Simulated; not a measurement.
# Sharvin conductance of V (Im-3m), part 2 of 3

Wanted: the ballistic conductance of V (Im-3m) along low-index directions, as a figure of merit for narrow wires.

unnamed code; plane-wave DFT, PBE, PAW files; ballistic transport by layer matching (Landauer), zero bias.

So far, lead conductance per cell (G₀): step 3 (current along the normal of (100)) 2.48.

## Step 4: Current along the normal of (110)

The cell is set up so that its first two vectors span the (110) plane. A perfect crystal passes every channel, so the count of right-moving states at the Fermi level is the result.

This run holds the same structure in another cell (a 3.026 → 2.621 Å, b 3.026 → 2.621 Å, c 3.026 → 4.279 Å, γ 90.0 → 109.5°).

input.yaml

```yaml
crystal:
  lattice:
    - [2.6205928719, 0.0, 0.0]
    - [-0.8735309573, 2.4707186539, 0.0]
    - [0.0, 0.0, 4.2794102397]
  atoms:
    - { symbol: V, position: [0.0, 0.0, 0.0] }
    - { symbol: V, position: [0.5, 0.5, 0.5] }
hamiltonian:
  xc: pbe
scf:
  occupations: { method: fermi_dirac, width: 0.1 }
kpoints:
  mp_grid: { grid: [16, 16, 9] }
output:
  transmission:
    leads: [[0, 0]]
    kmesh: [34, 34]
    e_range: [-0.27, 0.27]
    de: 0.036
```

Started as:

```bash
$ dft run input.yaml --threads 4 --pin off --max-ram 14336MiB --backend cpu --events-out ev --progress --plain --runs-dir out
```

Numbers of over 12 decimals in the logs are rounded to 6 here.

Output:

```text
[...]
Crystal: 2 atoms, lattice volume = 27.708 Å³
Basis set: ecut = 420 eV, 525 PW (Γ)
Bands: 17, of which v1, the nominal top of the filled ones, is band 13 counted from 1 (12 counted from 0)
Symmetry: 16 space group operations
[...]
k-points: 365 of 2304
[...]
SCF iter   1: F=—  HF=-5824.867356 eV  |F-HF|=—  |Δ(HF+E_count)|=         —  Δρ=3.90e-3  dr2=1.20e-3  ethr=1.77e-3  ⟨swp⟩=3.8  Hψ=22526  notcnv=0
[...]
SCF iter   6: F=-5824.867771 eV  HF=-5824.867771 eV  |F-HF|=1.97e-10  |Δ(HF+E_count)|=  7.18e-10  Δρ=1.35e-6  dr2=3.22e-10  ethr=9.35e-12  ⟨swp⟩=1.0  Hψ=13945  notcnv=0
SCF 1 converged in 6 iterations: F = -5824.867771 eV  dr2 = 3.22e-10
[...]
transmission: 186 of 1842 steps passed
transmission: 372 of 1842 steps passed
[...]
transmission: 1842 of 1842 steps passed
SCF converged after 6 iterations
Free energy (F): -5824.867771 eV
[...]
Internal energy: -5824.748846 eV  (E = F + TS)
E sigma→0 (E₀):  -5824.808308 eV
Entropy (-TS):   -0.118925 eV (-59.462 meV/atom)
Fermi energy:    16.016784 eV
[...]
--- Band table (eV; the first three rows and the last of 365) ---
  k-point 0: bands = [... 9 lower, 12.9138, 14.9224, 16.4063, 16.4063, 16.4064, 17.5346, 18.3450, 18.3515]
  k-point 1: bands = [... 9 lower, 12.9013, 14.9619, 16.3551, 16.3959, 16.4924, 17.2271, 18.2923, 18.3491]
  k-point 2: bands = [... 9 lower, 12.8123, 15.0771, 16.2104, 16.3485, 16.6029, 16.7451, 18.1544, 18.2990]
  k-point 364: bands = [... 9 lower, 13.8041, 14.1889, 14.7622, 16.3881, 17.1273, 17.4622, 17.6987, 19.7522]
--- Transmission ---
  basis      : 63 plane waves across, 6 finite elements along
  points     : 307, standing for a mesh of 34 x 34
[...]
crystal 0  : V2, at the sites [0, 0], period 4.2794 Å: whole cells are its period
[...]
filled         : 19.1 meV over the level at which it is neutral
    channels       : 1.694637e0 a spin
[...]
slowest decay  : 0.0381 /Å at (0.2941, 0.0882)
```

The job ended after 73 s (4 threads of Arm Neoverse V1, shared host; peak memory 0.41 GiB).

This step gave:

```
free energy                                : -5824.8678 eV
energy at zero smearing                    : -5824.8083 eV
cell area                                  : 6.475 Å²
ballistic conductance of the lead          : 2.03e15 S/m²
estimated errors of the lead's conductance : 0, 3, 1.7 % (band edges, k-mesh, distance from neutral)
lead conductance per cell                  : 1.699 G₀
```

Per spin. The open channels, zone mean, lead by energy, zero at the Fermi level:

| energy (eV) | open channels, zone mean, lead |
| --- | --- |
| -0.270 | 1.88 |
| -0.234 | 2.00 |
| -0.198 | 1.97 |
| -0.162 | 1.94 |
| -0.126 | 1.92 |
| -0.090 | 1.85 |
| -0.054 | 1.78 |
| -0.018 | 1.71 |
| 0.018 | 1.69 |
| 0.054 | 1.61 |
| 0.090 | 1.54 |
| 0.126 | 1.45 |
| 0.162 | 1.38 |
| 0.198 | 1.36 |
| 0.234 | 1.29 |
| 0.270 | 1.24 |

Open channels over k1 and k2. At -0.0180 eV from the Fermi level (the log's summary may quote the solved energy on the other side of it).

Ten even steps from '_' (0.00) to '@' (4.00), each cell a mean:
```
++++++++++++++::::::::++--++++++++++++++++++++==::::::::==++++++++++
++++++++++++++::::::::++__..++++++++++++++**####::::::::::==++++++++
==============::::::::==::__::============####++::::::::::::--======
==============::::::::++++____..==========**--::::::::::::::::----==
::::::::::::::::::::::--==::____________::::::::::::::::::::::::::::
::::::::::::::::::====++%%%%========::==========::::::::::::::::::::
::--------------::++**##****++++********++++++++++--::::::::++++++::
====..____------==@@##++==++##############++========::::--**####**==
++++++::::______::##**++**##################**++++++::::********++++
============..____====++########################====____============
++++++++++++++____++++##########################++==____++++++++++++
++++++++++++++____--++########################**++++____--++++++++++
++++++++++++++....++++++######################++++++______..====++++
++++**######++::::++++++++**##############**++++##@@++::::::____::++
----******--::::::==++++++++++########++++++++**##**--======------==
::::::::::::::::::::--++++++++++--++++++++%%%%**++++::::::::::::::::
::::::::::::::::::::::::::::::____________++++--::::::::::::::::::::
----::::::::::::::::::::::++--::::::::______++++::::::::------------
++++====--::::::::::::--**##++++++++++==..__--++::::::::++++++++++++
++++++++++--::::::::::######++++++++++++++____++::::::::++++++++++++
++++++++++++--::::::::****++++++++++++++++==..++::::::::++++++++++++
++++++++++++++::::::::::++++++++++++++++++++++--::::::::++++++++++++
```
Columns: k1 (b1) from -0.5 to 0.471; rows upwards: k2 (b2) from -0.5 to 0.471.

K parallel (0, 0); listed up to 1.5 Å⁻¹. The Im kz of the slowest decaying states by energy, zero at the Fermi level:

| energy (eV) | decay 1 (Å⁻¹) | decay 2 (Å⁻¹) | decay 3 (Å⁻¹) | decay 4 (Å⁻¹) |
| --- | --- | --- | --- | --- |
| -0.270 | 0.186 | 0.443 | 0.872 | 1.36 |
| -0.234 | 0.171 | 0.431 | 0.859 | 1.35 |
| -0.198 | 0.153 | 0.418 | 0.845 | 1.35 |
| -0.162 | 0.132 | 0.406 | 0.831 | 1.35 |
| -0.126 | 0.106 | 0.393 | 0.817 | 1.34 |
| -0.090 | 0.0673 | 0.379 | 0.802 | 1.34 |
| -0.054 | 0.365 | 0.786 | 1.33 | - |
| -0.018 | 0.350 | 0.769 | 1.33 | - |
| 0.018 | 0.335 | 0.752 | 1.32 | - |
| 0.054 | 0.318 | 0.733 | 1.32 | - |
| 0.090 | 0.301 | 0.714 | 1.31 | - |
| 0.126 | 0.283 | 0.693 | 1.31 | - |
| 0.162 | 0.263 | 0.670 | 1.30 | - |
| 0.198 | 0.241 | 0.645 | 1.29 | - |
| 0.234 | 0.218 | 0.618 | 1.29 | - |
| 0.270 | 0.191 | 0.587 | 1.28 | - |

The ballistic conductance of the lead is 2.0e15 S/m², 3.0 % under the 2.1e15 S/m² of the last finished run, no more than the error estimates, leads' steps apart, of 2.5 and 3 % together.

## Step 5: Current along the normal of (111)

The cell is set up so that its first two vectors span the (111) plane. A perfect crystal passes every channel, so the count of right-moving states at the Fermi level is the result.

System of this step: V. It takes space group Im-3m (No. 229, cubic). The conventional cell has a = 3.026 Å, b = 3.026 Å, c = 3.026 Å, α = 90.00°, β = 90.00°, γ = 90.00°. V has 8 V at 2.62 Å nearest. built on the (1 1 1) plane.

input.yaml

```yaml
crystal:
  lattice:
    - [4.2794102397, 0.0, 0.0]
    - [-2.1397051199, 3.7060779808, 0.0]
    - [0.0, 0.0, 5.2411857437]
  atoms:
    - { symbol: V, position: [0.0, 0.0, 0.0] }
    - { symbol: V, position: [0.3333333333, 0.6666666667, 0.1666666667] }
    - { symbol: V, position: [0.6666666667, 0.3333333333, 0.3333333333] }
    - { symbol: V, position: [0.0, 0.0, 0.5] }
    - { symbol: V, position: [0.3333333333, 0.6666666667, 0.6666666667] }
    - { symbol: V, position: [0.6666666667, 0.3333333333, 0.8333333333] }
hamiltonian:
  xc: pbe
scf:
  occupations: { method: fermi_dirac, width: 0.1 }
kpoints:
  mp_grid: { grid: [11, 11, 8] }
output:
  transmission:
    leads: [[0, 0]]
    kmesh: [22, 22]
    e_range: [-0.27, 0.27]
    de: 0.036
```

Output:

```text
[...]
Crystal: 6 atoms, lattice volume = 83.124 Å³
Basis set: ecut = 420 eV, 1607 PW (Γ)
Bands: 47, of which v1, the nominal top of the filled ones, is band 39 counted from 1 (38 counted from 0)
Symmetry: 72 space group operations
[...]
k-points: 110 of 968
[...]
SCF iter   1: F=—  HF=-17474.604477 eV  |F-HF|=—  |Δ(HF+E_count)|=         —  Δρ=3.90e-3  dr2=3.55e-3  ethr=1.77e-3  ⟨swp⟩=4.6  Hψ=16924  notcnv=0
[...]
SCF iter   7: F=-17474.605518 eV  HF=-17474.605518 eV  |F-HF|=3.39e-9  |Δ(HF+E_count)|=   3.24e-8  Δρ=2.45e-6  dr2=4.53e-9  ethr=1.28e-10  ⟨swp⟩=2.4  Hψ=10851  notcnv=0
SCF 1 converged in 7 iterations: F = -17474.605518 eV  dr2 = 4.53e-9
[...]
transmission: 42 of 364 steps passed
transmission: 77 of 364 steps passed
[...]
transmission: 364 of 364 steps passed
SCF converged after 7 iterations
Free energy (F): -17474.605518 eV
[...]
Internal energy: -17474.252722 eV  (E = F + TS)
E sigma→0 (E₀):  -17474.429120 eV
Entropy (-TS):   -0.352796 eV (-58.799 meV/atom)
Fermi energy:    16.016629 eV
[...]
--- Band table (eV; the first three rows and the last of 110) ---
  k-point 0: bands = [... 35 lower, 15.0684, 15.0684, 15.0684, 15.0684, 16.4065, 16.4068, 16.4068, 18.3519, ... 4 higher]
  k-point 1: bands = [... 35 lower, 15.0580, 15.0580, 15.1266, 15.1266, 16.3744, 16.3744, 16.4914, 18.3285, ... 4 higher]
  k-point 2: bands = [... 35 lower, 15.0949, 15.2245, 15.2901, 15.2901, 16.2720, 16.2720, 16.7439, 18.2765, ... 4 higher]
  k-point 109: bands = [... 35 lower, 15.1364, 15.7435, 15.7435, 15.8216, 15.8216, 16.0456, 16.0456, 17.4326, ... 4 higher]
--- Transmission ---
  basis      : 139 plane waves across, 7 finite elements along
  points     : 52, standing for a mesh of 22 x 22
[...]
crystal 0  : V6, at the sites [0, 0], period 5.2412 Å: whole cells are its period
[...]
filled         : 19.3 meV over the level at which it is neutral
    channels       : 4.072314e0 a spin
[...]
```

It took 3.6 min on 4 threads; peak memory 0.64 GiB; 13 min of CPU time.

Numbers from this step:

```
free energy                                : -17474.6055 eV
energy at zero smearing                    : -17474.4291 eV
cell area                                  : 15.86 Å²
ballistic conductance of the lead          : 2.02e15 S/m²
estimated errors of the lead's conductance : 0, 1.7, 2.1 % (band edges, k-mesh, distance from neutral)
lead conductance per cell                  : 4.135 G₀
```

Per spin. The open channels, zone mean, lead by energy, zero at the Fermi level:

```
energy (eV)  open channels, zone mean, lead
     -0.270                            4.67
     -0.234                            4.75
     -0.198                            4.84
     -0.162                            4.64
     -0.126                            4.67
     -0.090                            4.58
     -0.054                            4.44
     -0.018                            4.15
      0.018                            4.07
      0.054                            3.89
      0.090                            3.80
      0.126                            3.65
      0.162                            3.48
      0.198                            3.32
      0.234                            3.20
      0.270                            2.96
```

Open channels over k1 and k2. At -0.0180 eV from the Fermi level (the log's summary may quote the solved energy on the other side of it).

Values, 12 rows by 16 columns, each cell a mean:
```
4.27 5.00 5.00 4.80 4.17 4.18 5.00 5.00 4.85 4.21 4.00 4.00 3.36 3.58 4.00 4.00
4.27 5.00 5.00 5.00 4.94 4.53 5.00 5.00 5.00 4.95 4.43 4.00 3.36 3.02 3.34 3.90
4.05 4.48 4.95 5.00 5.00 3.91 3.61 4.31 5.00 5.00 4.91 4.00 3.54 3.27 3.27 3.40
4.05 4.18 4.45 4.67 3.74 3.05 3.00 3.00 3.55 3.84 4.50 4.18 4.18 4.15 4.00 4.00
4.27 5.00 5.00 4.54 3.26 3.00 3.00 3.00 3.00 3.00 3.12 4.54 5.00 4.93 4.39 4.02
4.27 5.00 5.00 5.00 4.42 3.10 3.00 3.00 3.00 3.00 3.00 3.73 5.00 5.00 5.00 4.67
4.00 4.30 4.92 5.00 5.00 3.51 3.00 3.00 3.00 3.00 3.00 3.00 3.98 4.96 5.00 5.00
4.00 4.00 4.12 4.64 4.64 4.40 3.56 3.10 3.00 3.00 3.00 3.00 3.29 4.79 4.64 4.64
3.93 3.73 3.73 3.73 3.90 4.18 4.92 4.69 4.34 3.40 3.07 3.77 4.75 4.95 4.57 4.07
3.93 3.43 3.03 3.00 3.64 4.15 4.90 5.00 5.00 4.85 4.51 4.71 5.00 5.00 5.00 4.80
4.00 4.00 3.65 3.06 3.64 4.00 4.17 4.76 5.00 5.00 4.91 4.13 4.71 4.99 5.00 5.00
4.00 4.00 4.00 3.83 3.83 4.00 4.00 4.00 4.45 4.45 4.41 4.00 4.00 4.41 4.45 4.45
```
Columns: k1 (b1) from -0.5 to 0.455; rows upwards: k2 (b2) from -0.5 to 0.455.

K parallel (0, 0); listed up to 1.5 Å⁻¹. Im kz of the slowest decaying states against energy, zero at the Fermi level:

```
energy (eV)  decay 1 (Å⁻¹)  decay 2 (Å⁻¹)  decay 3 (Å⁻¹)  decay 4 (Å⁻¹)
     -0.270          0.338          0.414          0.475           1.14
     -0.234          0.345          0.403          0.485           1.13
     -0.198          0.352          0.391          0.494           1.12
     -0.162          0.359          0.379          0.502           1.11
     -0.126          0.365          0.367          0.511           1.10
     -0.090          0.354          0.371          0.518           1.09
     -0.054          0.341          0.377          0.526           1.08
     -0.018          0.327          0.383          0.533           1.06
      0.018          0.312          0.388          0.539           1.05
      0.054          0.297          0.394          0.545           1.04
      0.090          0.280          0.399          0.551           1.03
      0.126          0.263          0.404          0.557           1.01
      0.162          0.245          0.409          0.562          0.997
      0.198          0.225          0.414          0.567          0.983
      0.234          0.202          0.419          0.572          0.967
      0.270          0.178          0.423          0.576          0.951
```

The ballistic conductance of the lead is 2.0e15 S/m², 0.62 % under the 2.0e15 S/m² of the last finished run, within the error estimates, leads' steps apart, of 3 and 2.1 %.

## Step 6: Sums over the Fermi surface

This step: plane-wave DFT, PBE, PAW files; ballistic transport by layer matching (Landauer), zero bias; Drude sums at 300 K from the states by energy.

This step gave:

```yaml
neutral_level: -0.01895 eV from the run's Fermi level
dos_at_the_fermi_level: 1.859 states/eV a cell
dos_at_the_fermi_level_per_atom: 1.859 states/eV an atom
plasma_energies: 7.827, 7.827, 7.827 eV
r_m_s_fermi_speed: 417992 m/s
resistivity_x_relaxation_time_principal_values: 7.99e-22, 7.99e-22, 7.99e-22 Ω m s
resistivity_x_relaxation_time: 7.99e-22 Ω m s
```

Conductivity over relaxation time, 300 K, Cartesian axes of the cell (S/(m s)):

```
1251859999999999868928                  -2786                   2786
                 -2786 1251859999999999868928                   2786
                  2786                   2786 1251859999999999868928
```

Table of density of states, thermal kernel of 300 K by energy, zero at the neutral level; read off at these points:

| energy (eV) | density of states, thermal kernel of 300 K (states/eV a cell) |
| --- | --- |
| -1.50 | 0.591 |
| -1.35 | 0.557 |
| -1.20 | 1.87 |
| -1.10 | 2.71 |
| -1.05 | 2.62 |
| -0.95 | 2.20 |
| -0.80 | 2.00 |
| -0.65 | 1.97 |
| -0.50 | 1.92 |
| -0.35 | 2.00 |
| -0.20 | 2.41 |
| -0.05 | 2.04 |
| 0.00 | 1.86 |
| 0.05 | 1.70 |
| 0.20 | 1.42 |
| 0.35 | 1.18 |
| 0.50 | 0.580 |
| 0.65 | 0.509 |
| 0.80 | 0.496 |
| 0.95 | 0.517 |
| 1.05 | 0.548 |
| 1.20 | 0.628 |
| 1.35 | 0.775 |
| 1.50 | 1.18 |

The squared plasma energy, xx = yy = zz by chemical potential, zero at the neutral level:

| chemical potential (eV) | squared plasma energy, xx = yy = zz (eV²) |
| --- | --- |
| -1.50 | 18.4 |
| -1.40 | 17.6 |
| -1.35 | 17.5 |
| -1.25 | 19.0 |
| -1.20 | 21.2 |
| -1.10 | 27.0 |
| -1.00 | 31.8 |
| -0.95 | 33.8 |
| -0.85 | 38.0 |
| -0.75 | 41.8 |
| -0.70 | 43.2 |
| -0.60 | 45.0 |
| -0.55 | 45.4 |
| -0.45 | 45.2 |
| -0.35 | 47.9 |
| -0.30 | 52.3 |
| -0.20 | 60.3 |
| -0.10 | 62.8 |
| -0.05 | 62.3 |
| 0.00 | 61.3 |
| 0.05 | 59.8 |
| 0.10 | 58.0 |
| 0.20 | 53.7 |
| 0.30 | 48.2 |
| 0.35 | 45.1 |
| 0.45 | 40.0 |
| 0.55 | 37.0 |
| 0.60 | 35.9 |
| 0.70 | 34.1 |
| 0.75 | 33.4 |
| 0.85 | 32.5 |
| 0.95 | 32.1 |
| 1.00 | 32.1 |
| 1.10 | 32.4 |
| 1.20 | 33.1 |
| 1.25 | 33.7 |
| 1.35 | 35.2 |
| 1.40 | 36.3 |
| 1.50 | 40.6 |

The last column is rho x lambda for a spherical Fermi surface alone. Sharvin, by row:

```csv
run,G per area (S/m²),0.75 / (G per area) (Ω m²)
hkl100,2.10e15,3.58e-16
hkl110,2.03e15,3.69e-16
hkl111,2.02e15,3.71e-16
```

## Step 7: Transmission mesh of span 20 Å

This rung of the mesh ladder takes 10×10 points.

This step: plane-wave DFT, PBE, PAW files; ballistic transport by layer matching (Landauer), zero bias.

System of this step: V. Symmetry: Im-3m, No. 229, cubic system. Conventional cell: a = 3.026 Å, b = 3.026 Å, c = 3.026 Å, α = 90.00°, β = 90.00°, γ = 90.00°. Nearest to V lie 8 V at 2.62 Å. built on the (1 1 0) plane.

input.yaml

```yaml
crystal:
  lattice:
    - [2.6205928719, 0.0, 0.0]
    - [-0.8735309573, 2.4707186539, 0.0]
    - [0.0, 0.0, 4.2794102397]
  atoms:
    - { symbol: V, position: [0.0, 0.0, 0.0] }
    - { symbol: V, position: [0.5, 0.5, 0.5] }
hamiltonian:
  xc: pbe
scf:
  occupations: { method: fermi_dirac, width: 0.1 }
kpoints:
  mp_grid: { grid: [16, 16, 9] }
output:
  transmission:
    leads: [[0, 0]]
    kmesh: [10, 10]
    e_range: [-0.27, 0.27]
    de: 0.036
```

Output:

```text
[...]
Crystal: 2 atoms, lattice volume = 27.708 Å³
Basis set: ecut = 420 eV, 525 PW (Γ)
Bands: 17, of which v1, the nominal top of the filled ones, is band 13 counted from 1 (12 counted from 0)
Symmetry: 16 space group operations
[...]
k-points: 365 of 2304
[...]
SCF iter   1: F=—  HF=-5824.867356 eV  |F-HF|=—  |Δ(HF+E_count)|=         —  Δρ=3.90e-3  dr2=1.20e-3  ethr=1.77e-3  ⟨swp⟩=3.8  Hψ=22526  notcnv=0
[...]
SCF iter   6: F=-5824.867771 eV  HF=-5824.867771 eV  |F-HF|=1.97e-10  |Δ(HF+E_count)|=  7.18e-10  Δρ=1.35e-6  dr2=3.22e-10  ethr=9.35e-12  ⟨swp⟩=1.0  Hψ=13945  notcnv=0
SCF 1 converged in 6 iterations: F = -5824.867771 eV  dr2 = 3.22e-10
[...]
transmission: 24 of 186 steps passed
transmission: 42 of 186 steps passed
[...]
transmission: 186 of 186 steps passed
SCF converged after 6 iterations
Free energy (F): -5824.867771 eV
[...]
Internal energy: -5824.748846 eV  (E = F + TS)
E sigma→0 (E₀):  -5824.808308 eV
Entropy (-TS):   -0.118925 eV (-59.462 meV/atom)
Fermi energy:    16.016784 eV
[...]
--- Band table (eV; the first three rows and the last of 365) ---
  k-point 0: bands = [... 9 lower, 12.9138, 14.9224, 16.4063, 16.4063, 16.4064, 17.5346, 18.3450, 18.3515]
  k-point 1: bands = [... 9 lower, 12.9013, 14.9619, 16.3551, 16.3959, 16.4924, 17.2271, 18.2923, 18.3491]
  k-point 2: bands = [... 9 lower, 12.8123, 15.0771, 16.2104, 16.3485, 16.6029, 16.7451, 18.1544, 18.2990]
  k-point 364: bands = [... 9 lower, 13.8041, 14.1889, 14.7622, 16.3881, 17.1273, 17.4622, 17.6987, 19.7522]
--- Transmission ---
  basis      : 63 plane waves across, 6 finite elements along
  points     : 31, standing for a mesh of 10 x 10
[...]
crystal 0  : V2, at the sites [0, 0], period 4.2794 Å: whole cells are its period
[...]
filled         : 16.8 meV over the level at which it is neutral
    channels       : 1.570000e0 a spin
[...]
slowest decay  : 0.1429 /Å at (0.3000, 0.0000)
```

Wall time 9.6 s (4 threads); peak memory 0.41 GiB.

The run finished with changed settings (output.transmission.kmesh = [10, 10]); it serves as a test.

(Part 2 of 3 ends here.)

[Logs are printed without paths, hosts, clocks, repeated set-up lines and the standing remarks that a program may print on its own settings, such as how far it seeks lower states.]

[Hosts, paths, dates, database ids (printed as entryN), source tags and the programs' standing remarks are cut or masked in the printed files.]
